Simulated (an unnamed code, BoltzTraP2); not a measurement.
## MgO: polar coupling, polarons and model mobilities: linear response at Γ

unnamed code; DFT PBEsol, scalar-relativistic, plane waves, PAW.

The response to fields and displacements at Γ gives ε∞, the Born charges and the optical modes.

Input file input.yaml:

```yaml
crystal:
  lattice:
    - [3.4939500481, 0.0, 0.0]
    - [-1.7469750241, 3.0258495012, 0.0]
    - [0.0, 0.0, 4.1940264038]
  atoms:
    - { symbol: Mg, position: [0.6666666667, 0.3333333333, 0.75] }
    - { symbol: Mg, position: [0.3333333333, 0.6666666667, 0.25] }
    - { symbol: O, position: [0.6666666667, 0.3333333333, 0.25] }
    - { symbol: O, position: [0.3333333333, 0.6666666667, 0.75] }
kpoints:
  mp_grid: { grid: [9, 9, 6] }
hamiltonian:
  xc: pbesol
scf:
  occupations: { method: fixed }
output:
  eigenvalues: true
phonons:
  method: dfpt
  dielectric: true
  rigid_motions: translations
```

Command:

```
> dft run input.yaml --threads 2 --pin off --max-ram 5120MiB --backend cpu --events-out ev --progress --plain --runs-dir out
```

Q: Predict the Born charge.

Neutrality makes the Born charges add up to zero. The most electronegative element, O, alone carries negative charge. Symmetry leaves 2 kinds of site among the 4 atoms, and equivalent atoms share their principal values.

ε∞:

```
3.05 0.00 0.00
0.00 3.05 0.00
0.00 0.00 3.07
```

ε₀ (ions relaxed, fixed cell):

```
6.05 0.00 0.00
0.00 6.05 0.00
0.00 0.00 9.77
```

Born charge (rows field, columns displacement) (e), principal values of the symmetric part by kind of site:

| atom | atoms with these values | low | middle | high | mean |
| --- | --- | --- | --- | --- | --- |
| Mg1 | 2 | 1.77 | 1.77 | 2.01 | 1.85 |
| O3 | 2 | -2.01 | -1.77 | -1.77 | -1.85 |

In full for Mg1:

```
1.77 0.00 0.00
0.00 1.77 0.00
0.00 0.00 2.01
```

Transverse modes. Infrared lines, with heights relative to the strongest:

| position (cm⁻¹) | label | IR intensity ((D/A)^2/amu), degenerate modes summed, relative |
| --- | --- | --- |
| 289 | E2g | 0.0 |
| 373 | A2u | 64 |
| 405 | B1g | 0.0 |
| 491 | E1u | 100 |
| 499 | E2g | 0.0 |
| 532 | B1g | 0.0 |

No LO-TO term; unit eigenvectors of the mass-weighted matrix. Modes at Γ, with each element's share of the kinetic energy:

| mode | frequency (cm⁻¹) | symmetry | Mg % | O % |
| --- | --- | --- | --- | --- |
| 1 | 0.0 | - | 60 | 40 |
| 2 | 0.0 | - | 60 | 40 |
| 3 | 0.0 | - | 60 | 40 |
| 4 | 288.7 | E2g | 74 | 26 |
| 5 | 288.7 | E2g | 74 | 26 |
| 6 | 373.0 | A2u | 40 | 60 |
| 7 | 405.1 | B1g | 99 | 1 |
| 8 | 491.1 | E1u | 40 | 60 |
| 9 | 491.1 | E1u | 40 | 60 |
| 10 | 499.3 | E2g | 26 | 74 |
| 11 | 499.3 | E2g | 26 | 74 |
| 12 | 532.2 | B1g | 1 | 99 |

Displacements in mode 5 (288.7 cm⁻¹), the largest set to 1:
```
Mg1 -1.00  0.00  0.00
Mg2  1.00  0.00  0.00
O3   0.74  0.00  0.00
O4  -0.74  0.00  0.00
```

Displacements in mode 7 (405.1 cm⁻¹), the largest set to 1:
```
Mg1  0.00  0.00 -1.00
Mg2  0.00  0.00  1.00
O3   0.00  0.00 -0.10
O4   0.00  0.00  0.10
```

The run (unnamed code, DFPT phonons, PBEsol, MgO, 4 atoms, k-mesh 9×9×6, cutoff 420 eV) took 2 min on 2 threads of Arm Neoverse N1, shared host.

[Launcher and loader lines and one remark on files are left out of these logs.]

[Logs are printed without paths, hosts, clocks, repeated set-up lines and the standing remarks that a program may print on its own settings, such as how far it seeks lower states.]

[Hosts, paths, dates, database ids (printed as entryN), source tags and the programs' standing remarks are cut or masked in the printed files.]
